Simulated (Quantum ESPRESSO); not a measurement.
# Bands by layer and vacuum level of the (110) face of CsCl-type AlCo (8-atom slab)

Wanted: the bands by layer, the work function or ionisation potential, and valence spectra of the (110) face of CsCl-type AlCo (8-atom slab).

Program: Quantum ESPRESSO 7.5. Level of theory: DFT, PBEsol, plane waves, ultrasoft GBRV pseudopotentials, scalar-relativistic. Results are calculated unless marked as measured.

Most raw output is cut from this account.

## Step 1: Set-up

The cell holds 8 atoms: 4 Al and 4 Co. Its edges and angles: a = 2.819 Å, b = 3.987 Å, c = 21.981 Å, α = 90.0°, β = 90.0°, γ = 90.0°. It derives from AlCo. How the cell was made: stoichiometric; both faces alike; atoms in the cell: 8. Regions: L1, 2 atoms (1 Al and 1 Co); L2, 2 atoms (1 Al and 1 Co); L3, 2 atoms (1 Al and 1 Co); rest, 2 atoms (1 Al and 1 Co). Vacuum lies along c.

## Step 2: Relaxing the atoms

Levels and vacuum steps follow bond lengths, so the atoms are relaxed first. 4 atoms are held to stand for the bulk.

relax.in reads:

```
&control
  calculation = 'relax'
  prefix = 'pes'
  outdir = './tmp'
  pseudo_dir = './pp'
  tprnfor = .true.
  nstep = 45
  forc_conv_thr = 0.00117
/
&system
  ibrav = 0
  nat = 8
  ntyp = 2
  ecutwfc = 40.0
  ecutrho = 200.0
  occupations = 'smearing'
  nbnd = 50
  smearing = 'fd'
  degauss = 0.00367
  nspin = 2
  starting_magnetization(2) = 0.118
/
&electrons
  conv_thr = 4.8e-08
  mixing_beta = 0.3
  electron_maxstep = 120
  mixing_mode = 'local-TF'
/
&ions
/
ATOMIC_SPECIES
Al 26.9815 al_pbesol_v1.uspp.F.UPF
Co 58.9332 co_pbesol_v1.2.uspp.F.UPF
CELL_PARAMETERS angstrom
 2.819403210 0.000000000 0.000000000
 0.000000000 3.987238257 0.000000000
 0.000000000 0.000000000 21.980857386
ATOMIC_POSITIONS crystal
Al 1.000000000 0.000000000 0.636046954
Co 0.500000000 0.500000000 0.636046954
Al 1.000000000 0.500000000 0.545348985 0 0 0
Co 0.500000000 0.000000000 0.545348985 0 0 0
Al 1.000000000 0.000000000 0.454651015 0 0 0
Co 0.500000000 0.500000000 0.454651015 0 0 0
Al 1.000000000 0.500000000 0.363953046
Co 0.500000000 0.000000000 0.363953046
K_POINTS automatic
10 8 1 0 0 0
```

Run with:

```sh
$ OMP_NUM_THREADS=1 mpirun -n 4 pw.x -nk 4 -in relax.in > relax.out
```

Wall time 28 min (4 MPI ranks of Arm Neoverse V1, shared host); 1.9 h of CPU time.

Relaxation path:

```
step  energy less that of the first step (eV)  largest force (eV/Å)
   1                                   0.0000                0.6709
   2                                  -0.0339                0.5748
   3                                  -0.0654                0.4716
   4                                  -0.1003                0.3264
   5                                  -0.1242                0.1224
   6                                  -0.1254                0.1344
   7                                  -0.1259                0.1310
   8                                  -0.1265                0.1169
   9                                  -0.1271                0.0846
```

The atoms that moved most (Å):

```csv
atom,dx,dy,dz,length
Al7,0.000,0.000,-0.109,0.109
Al1,0.000,0.000,0.109,0.109
Co8,0.000,0.000,0.082,0.082
Co2,0.000,0.000,-0.082,0.082
```

Numbers from this step:

```
free energy  : -16596.8511 eV
Fermi energy : 2.163 eV
```

The relaxation ends 16 meV an atom lower, with a reported largest force of 0.085 eV/Å.

## Step 3: Self-consistent run

The self-consistent run comes first.

scf.in reads:

```
&control
  calculation = 'scf'
  prefix = 'pes'
  outdir = './tmp'
  pseudo_dir = './pp'
  tprnfor = .true.
/
&system
  ibrav = 0
  nat = 8
  ntyp = 2
  ecutwfc = 40.0
  ecutrho = 200.0
  occupations = 'smearing'
  nbnd = 50
  smearing = 'fd'
  degauss = 0.00367
  nspin = 2
  starting_magnetization(2) = 0.118
/
&electrons
  conv_thr = 4.8e-08
  mixing_beta = 0.3
  electron_maxstep = 120
  mixing_mode = 'local-TF'
/
ATOMIC_SPECIES
Al 26.9815 al_pbesol_v1.uspp.F.UPF
Co 58.9332 co_pbesol_v1.2.uspp.F.UPF
CELL_PARAMETERS angstrom
 2.819403250 0.000000000 0.000000000
 0.000000000 3.987239550 0.000000000
 0.000000000 0.000000000 21.980857160
ATOMIC_POSITIONS crystal
Al 1.000000000 0.000000000 0.641011410
Co 0.500000000 0.500000000 0.632334250
Al 1.000000000 0.500000000 0.545348980
Co 0.500000000 0.000000000 0.545348980
Al 1.000000000 0.000000000 0.454651020
Co 0.500000000 0.500000000 0.454651020
Al 1.000000000 0.500000000 0.358988590
Co 0.500000000 0.000000000 0.367665750
K_POINTS automatic
14 10 1 0 0 0
```

Run with:

```sh
$ OMP_NUM_THREADS=1 mpirun -n 4 pw.x -nk 4 -in scf.in > scf.out
```

Run time: 7.4 min. Hardware: 4 MPI ranks; 30 min of CPU time.

This step gave:

```
free energy  : -16596.8523 eV
Fermi energy : 2.153 eV
site moments : 0, -0.001, 0, 1.00e-4, 0, 1.00e-4, 0, -0.001 μB
```

## Step 4: Planar potential and vacuum level

pp.x writes the bare plus Hartree potential and average.x takes its planar mean, whose flat part in the vacuum is the vacuum level.

pp.in reads:

```
&inputpp
  prefix = 'pes'
  outdir = './tmp'
  filplot = 'v.dat'
  plot_num = 11
/
```

average.in reads:

```
1
v.dat
1.0
400
3
3.779
```

Run with:

```sh
$ OMP_NUM_THREADS=1 pp.x -in pp.in > pp.out
$ OMP_NUM_THREADS=1 average.x < average.in > average.out
```

Wall time 2 s (1 MPI rank).

This step gave:

| Property | Result |
| --- | --- |
| work function, upper face | 4.962 eV |
| work function, lower face | 4.962 eV |

The planar mean, electrostatic potential oscillates, so the rows of the table below give means over windows of 1 Å about each position, cut where the curve ends. Its maxima inside the range that stand out by 2 % of the span (Å: eV): 9.0: -1.57, 11.0: -1.80, 13.0: -1.57. Its minima: 8.0: -20.4, 10.0: -21.0, 12.0: -21.0, 14.0: -20.4.

From the Fermi level. Planar mean, electrostatic potential against z; means over each step:

| z (Å) | planar mean, electrostatic potential (eV) |
| --- | --- |
| 0 | 4.96 |
| 1 | 4.96 |
| 2 | 4.96 |
| 3 | 4.96 |
| 4 | 4.96 |
| 5 | 4.92 |
| 6 | 4.47 |
| 7 | -0.600 |
| 8 | -16.1 |
| 9 | -4.18 |
| 10 | -16.5 |
| 11 | -4.31 |
| 12 | -16.5 |
| 13 | -4.20 |
| 14 | -16.0 |
| 15 | -0.362 |
| 16 | 4.49 |
| 17 | 4.93 |
| 18 | 4.96 |
| 19 | 4.96 |
| 20 | 4.96 |
| 21 | 4.96 |

## Step 5: Projected DOS and spectra

projwfc.x splits the states by atom and shell, which the spectra need, since each shell has its own cross section.

projwfc.in reads:

```
&projwfc
  prefix = 'pes'
  outdir = './tmp'
  filpdos = 'pes'
  ngauss = 0
  degauss = 0.01102
  DeltaE = 0.05
  Emin = -27.85
  Emax = 14.15
/
```

Run with:

```sh
$ OMP_NUM_THREADS=1 mpirun -n 4 projwfc.x -in projwfc.in > projwfc.out
```

Elapsed: 4.8 s, on 4 MPI ranks.

Numbers from this step:

```
zero of energy                                 : Fermi level
share of occupied states in no projected shell : 0.0087 of the occupied states in the window
DOS at the Fermi level                         : 5.311 states/eV/cell
```

The DOS has structure finer than the step of the table below, so its rows give means over 0.5 eV, whole bins alone (the curve runs from -12.2 to 4.07 eV). Peaks (eV: height): total -0.83: 21.4; Co 3d -0.83: 19.4; Al 3p -3.23: 1.68, -1.43: 1.16, 1.27: 0.901, 3.07: 0.905; Co 4p -6.03: 0.882, -1.73: 1.10, 1.27: 0.962, 3.77: 0.917; Al 3s -6.73: 0.474, -6.03: 0.535, -5.13: 0.703, 3.17: 0.490.

The DOS by E, zero at the Fermi level; means over each step; values in states/eV/cell:

```csv
E (eV),total,Co 3d,Al 3p,Co 4p,Al 3s,Co 4s
-11.0,9.1e-5,0,6.3e-6,5.9e-6,3.9e-5,3.9e-5
-10.5,0.160,1.0e-4,0.0166,0.0151,0.0635,0.0639
-10.0,0.455,6.0e-4,0.0767,0.0702,0.151,0.153
-9.5,0.498,0.00174,0.117,0.111,0.131,0.134
-9.0,0.691,0.00535,0.175,0.172,0.169,0.165
-8.5,0.876,0.00977,0.229,0.230,0.207,0.196
-8.0,1.16,0.0216,0.325,0.350,0.242,0.219
-7.5,1.01,0.0307,0.282,0.328,0.203,0.165
-7.0,1.44,0.0718,0.371,0.472,0.310,0.208
-6.5,1.63,0.109,0.394,0.549,0.368,0.201
-6.0,2.03,0.204,0.433,0.749,0.467,0.169
-5.5,2.13,0.407,0.451,0.602,0.512,0.148
-5.0,2.57,0.681,0.571,0.571,0.574,0.158
-4.5,2.49,0.814,0.651,0.420,0.419,0.172
-4.0,2.69,0.913,0.802,0.446,0.260,0.254
-3.5,3.83,1.70,1.14,0.512,0.150,0.304
-3.0,5.96,3.33,1.49,0.650,0.145,0.285
-2.5,7.04,4.82,1.28,0.645,0.0892,0.102
-2.0,8.90,6.84,0.940,0.674,0.144,0.185
-1.5,13.9,11.4,1.10,0.936,0.169,0.204
-1.0,18.2,16.2,0.814,0.779,0.0626,0.155
-0.5,14.6,13.1,0.531,0.714,0.0270,0.108
0.0,6.00,4.58,0.519,0.693,0.0312,0.139
0.5,3.81,2.58,0.448,0.586,0.0323,0.144
1.0,4.20,2.55,0.649,0.756,0.0801,0.136
1.5,3.31,1.66,0.682,0.773,0.0852,0.0915
2.0,2.07,0.827,0.555,0.566,0.0554,0.0524
2.5,1.61,0.524,0.514,0.468,0.0503,0.0382
3.0,2.49,0.605,0.678,0.596,0.339,0.225
3.5,2.74,0.554,0.549,0.705,0.317,0.533
```

Sums over each group's atoms; a table of it gives point samples, which can step over narrow peaks. Table of DOS of the group by E, zero at the Fermi level; 7 of 20 lines; values in states/eV:

```
E (eV)  layer 1: Co 3d  other layers: Co 3d  layer 2: Co 3d  layer 3: Co 3d  layer 1: Al 3p  other layers: Al 3p  layer 2: Al 3p
 -11.0               0                    0               0               0               0                    0               0
 -10.5          1.1e-5               1.1e-5          3.2e-5          3.2e-5         0.00404              0.00404         0.00293
 -10.0          1.9e-4               1.9e-4          1.7e-4          1.7e-4          0.0195               0.0195          0.0276
  -9.5          5.0e-4               5.0e-4          4.3e-4          4.3e-4          0.0219               0.0219          0.0423
  -9.0         0.00110              0.00110         0.00120         0.00120          0.0203               0.0203          0.0562
  -8.5         0.00199              0.00199         0.00285         0.00285          0.0349               0.0349          0.0798
  -8.0         0.00449              0.00449         0.00723         0.00723          0.0600               0.0600           0.122
  -7.5         0.00514              0.00514         0.00964         0.00964          0.0527               0.0527          0.0836
  -7.0          0.0148               0.0148          0.0170          0.0170          0.0440               0.0440           0.117
  -6.5          0.0223               0.0223          0.0286          0.0286          0.0700               0.0700           0.117
  -6.0          0.0410               0.0410          0.0661          0.0661          0.0831               0.0831           0.153
  -5.5          0.0645               0.0645           0.134           0.134          0.0937               0.0937           0.134
  -5.0          0.0986               0.0986           0.226           0.226           0.114                0.114           0.159
  -4.5           0.141                0.141           0.261           0.261           0.119                0.119           0.200
  -4.0           0.155                0.155           0.310           0.310           0.151                0.151           0.269
  -3.5           0.254                0.254           0.564           0.564           0.204                0.204           0.352
  -3.0           0.595                0.595           0.999           0.999           0.329                0.329           0.400
  -2.5           0.877                0.877            1.55            1.55           0.314                0.314           0.310
  -2.0            1.62                 1.62            1.56            1.56           0.262                0.262           0.140
  -1.5            2.94                 2.94            2.69            2.69           0.431                0.431           0.126
  -1.0            3.69                 3.69            4.34            4.34           0.246                0.246           0.153
  -0.5            4.09                 4.09            2.37            2.37           0.204                0.204          0.0463
   0.0            1.23                 1.23           0.835           0.835           0.212                0.212          0.0302
   0.5           0.673                0.673           0.571           0.571           0.158                0.158          0.0611
   1.0           0.571                0.571           0.669           0.669           0.187                0.187           0.124
   1.5           0.374                0.374           0.426           0.426           0.214                0.214           0.117
   2.0           0.214                0.214           0.213           0.213           0.183                0.183           0.105
   2.5           0.148                0.148           0.127           0.127           0.191                0.191          0.0792
   3.0           0.194                0.194           0.155           0.155           0.286                0.286           0.103
   3.5           0.145                0.145           0.124           0.124           0.203                0.203          0.0638
   4.0           0.183                0.183           0.159           0.159           0.342                0.342           0.107
```

This run's widths, added to any smearing of the DOS itself: Gaussian 0.3 eV, Lorentzian 0.2 eV plus 0.03 an eV of depth. Table of intensity by binding energy, zero at the Fermi level; values in % of the maximum within 13 eV:

```
binding energy (eV)  21.2 eV  40.8 eV  600 eV  1486.7 eV  8047.8 eV
               -1.0     1.95     1.94    1.94       1.96       2.29
               -0.5     4.22     4.22    4.20       4.24       4.77
                0.0     25.2     25.4    25.1       25.3       28.1
                0.5     79.5     80.4    79.4       79.3       78.9
                1.0     95.8     95.3    95.8       95.9       96.9
                1.5     71.8     71.4    71.6       72.4       82.0
                2.0     46.3     45.8    46.1       47.0       58.3
                2.5     32.9     31.9    32.6       33.5       43.3
                3.0     23.4     22.4    23.2       24.6       43.9
                3.5     13.8     13.0    13.6       15.2       37.4
                4.0     8.61     7.93    8.50       10.1       32.7
                4.5     7.13     6.46    7.04       8.81       31.7
                5.0     6.02     5.27    5.94       7.98       33.3
                5.5     4.40     3.68    4.31       6.31       30.9
                6.0     3.08     2.40    2.98       4.93       29.4
                6.5     2.24     1.67    2.18       3.96       27.4
                7.0     1.72     1.23    1.67       3.25       24.8
                7.5     1.23    0.856    1.21       2.47       20.3
                8.0     1.06    0.710    1.06       2.34       20.9
                8.5    0.867    0.574   0.894       2.08       19.7
                9.0    0.672    0.446   0.709       1.68       16.4
                9.5    0.507    0.342   0.552       1.33       13.3
               10.0    0.414    0.285   0.475       1.18       12.3
               10.5    0.263    0.197   0.301      0.686       6.80
               11.0    0.158    0.132   0.167      0.293       2.25
               11.5        -    0.108   0.126      0.192       1.18
               12.0        -   0.0938   0.106      0.149      0.792
```

Maxima picked by a test of local sharpness, so broad peaks and shoulders can be missing; peaks within 0.45 eV of a curve's cut are left out. Valence peaks, by row:

| photon energy (eV) | binding energy (eV) | height (% of the maximum within 13 eV) | main shell | its share (%) |
| --- | --- | --- | --- | --- |
| 21.2 | 0.853 | 100 | Co 3d | 98.94 |
| 40.8 | 0.853 | 100 | Co 3d | 99.53 |
| 600 | 0.853 | 100 | Co 3d | 99.25 |
| 1487 | 0.853 | 100 | Co 3d | 98.13 |
| 8048 | 8.053 | 21 | Co 4s | 56.82 |
| 8048 | 5.103 | 33.5 | Al 3s | 48.49 |
| 8048 | 3.053 | 43.99 | Co 3d | 40.46 |
| 8048 | 0.853 | 100 | Co 3d | 83.96 |

Shapes are the site's partial DOS without matrix elements, which overweights lines from ligand s bands. Intensity against emission energy less the core level's binding energy, zero at the Fermi level; read off at these points; values in % of the unpolarised maximum:

| emission energy less the core level's binding energy (eV) | Al K-beta | Al K-beta, E along x | Al K-beta, E along y | Al K-beta, E along z | Al L2,3 | Co L-alpha |
| --- | --- | --- | --- | --- | --- | --- |
| -12.00 | 1.16 | 1.26 | 1.15 | 1.07 | 0.890 | 0.202 |
| -11.50 | 1.56 | 1.67 | 1.54 | 1.46 | 1.53 | 0.225 |
| -11.00 | 2.41 | 2.53 | 2.35 | 2.33 | 4.29 | 0.253 |
| -10.50 | 4.30 | 4.52 | 4.24 | 4.14 | 13.5 | 0.288 |
| -10.00 | 7.31 | 7.98 | 7.52 | 6.42 | 23.1 | 0.334 |
| -9.50 | 10.8 | 12.0 | 11.3 | 9.19 | 26.3 | 0.396 |
| -9.00 | 15.1 | 16.2 | 15.1 | 14.0 | 32.6 | 0.484 |
| -8.50 | 19.5 | 20.8 | 19.2 | 18.5 | 39.4 | 0.607 |
| -8.00 | 22.8 | 25.3 | 23.0 | 20.2 | 41.3 | 0.778 |
| -7.50 | 25.7 | 29.1 | 25.9 | 22.1 | 44.5 | 1.04 |
| -7.00 | 29.6 | 33.4 | 28.7 | 26.7 | 57.7 | 1.46 |
| -6.50 | 33.0 | 37.7 | 30.9 | 30.4 | 71.6 | 2.09 |
| -6.00 | 36.1 | 43.7 | 33.2 | 31.3 | 83.6 | 3.09 |
| -5.50 | 40.5 | 49.6 | 37.6 | 34.3 | 96.0 | 4.67 |
| -5.00 | 47.3 | 56.8 | 45.1 | 40.0 | 97.3 | 6.55 |
| -4.50 | 55.9 | 65.0 | 56.3 | 46.3 | 78.1 | 8.57 |
| -4.00 | 68.2 | 78.9 | 73.2 | 52.5 | 53.2 | 11.7 |
| -3.50 | 86.9 | 102 | 94.9 | 63.6 | 34.8 | 18.4 |
| -3.13 | 98.0 | 114 | 103 | 77.3 | 29.0 | 25.9 |
| -3.00 | 99.6 | 114 | 102 | 82.2 | 27.2 | 28.8 |
| -2.93 | 99.9 | 114 | 101 | 84.7 | 26.2 | 30.5 |
| -2.50 | 95.2 | 101 | 86.6 | 97.5 | 22.3 | 41.5 |
| -2.00 | 84.5 | 75.3 | 73.2 | 105 | 27.5 | 59.5 |
| -1.93 | 83.3 | 71.5 | 73.1 | 105 | 28.6 | 62.6 |
| -1.50 | 77.1 | 54.4 | 79.1 | 97.7 | 27.8 | 83.7 |
| -1.00 | 63.9 | 45.9 | 72.4 | 73.3 | 15.0 | 99.7 |
| -0.50 | 46.0 | 35.6 | 52.5 | 48.7 | 7.10 | 82.9 |
| 0.00 | 26.8 | 19.0 | 31.7 | 27.2 | 3.56 | 41.5 |
| 0.50 | 10.7 | 7.60 | 12.4 | 10.8 | 0.868 | 14.1 |
| 1.00 | 4.72 | 3.78 | 5.20 | 4.86 | 0.334 | 5.57 |

Recipe: projected DOS times atomic cross section and asymmetry factor (unpolarised light, 45° from the beam), occupied states only, Fermi edge at 300 K, a Lorentzian width of 0.2 eV growing by 0.03 eV per eV of binding energy, and a resolution of 0.3 eV. Each atom is damped by exp[−depth/(λ cos θ)], θ = 0° from the normal, λ from the universal curve. Curves are cut 10 eV under the photon energy, above any shell that the free atom's threshold puts out of reach, or at the lower edge of the window: 11.2 eV at 21.2 eV, 12.3 eV at 40.8 eV, 12.3 eV at 600 eV, 12.3 eV at 1486.7 eV and 12.3 eV at 8047.8 eV. Matrix elements of the solid and inelastic losses aren't modelled, nor non-dipole terms, which matter above 3 keV.

Share of each shell in the spectrum's area (%), by photon energy:

| shell | 21.2 eV | 40.8 eV | 600 eV | 1486.7 eV | 8047.8 eV |
| --- | --- | --- | --- | --- | --- |
| Al 3s | 1.2 | 0.7 | 1.4 | 3.9 | 18.7 |
| Al 3p | 1.9 | 1.4 | 1.0 | 1.3 | 1.4 |
| Co 4s | 0.3 | 0.2 | 0.8 | 3.0 | 29.2 |
| Co 4p | 1.5 | 0.1 | 0.9 | 2.2 | 6.9 |
| Co 3d | 95.2 | 97.5 | 95.9 | 89.5 | 43.8 |

Cross sections used, in Mb an electron:

| shell | 21.2 eV | 40.8 eV | 600 eV | 1486.7 eV | 8047.8 eV |
| --- | --- | --- | --- | --- | --- |
| Al 3s | 0.15 | 0.15 | 0.0025 | 3.5e-4 | 4.3e-6 |
| Al 3p | 0.070 | 0.10 | 6.3e-4 | 4.0e-5 | 1.0e-7 |
| Co 4s | 0.043 | 0.056 | 0.0018 | 3.4e-4 | 8.6e-6 |
| Co 4p | 0.091 | 0.011 | 6.6e-4 | 8.5e-5 | 6.2e-7 |
| Co 3d | 0.70 | 1.3 | 0.011 | 5.2e-4 | 6.0e-7 |

At the Fermi level the DOS is 5.31 states/eV a cell, and on the broadened curves Co 3d holds 75 % of the total there.

(Continued in part 2 of 2.)

[Logs are printed without paths, hosts, clocks, repeated set-up lines and the standing remarks that a program may print on its own settings, such as how far it seeks lower states.]

[Hosts, paths, dates, database ids (printed as entryN), source tags and the programs' standing remarks are cut or masked in the printed files.]

[Maps of the electrostatic potential energy from the unnamed code leave out the sawtooth potential of an applied field or a dipole correction, so their vacuum need not be flat; work functions include it.]
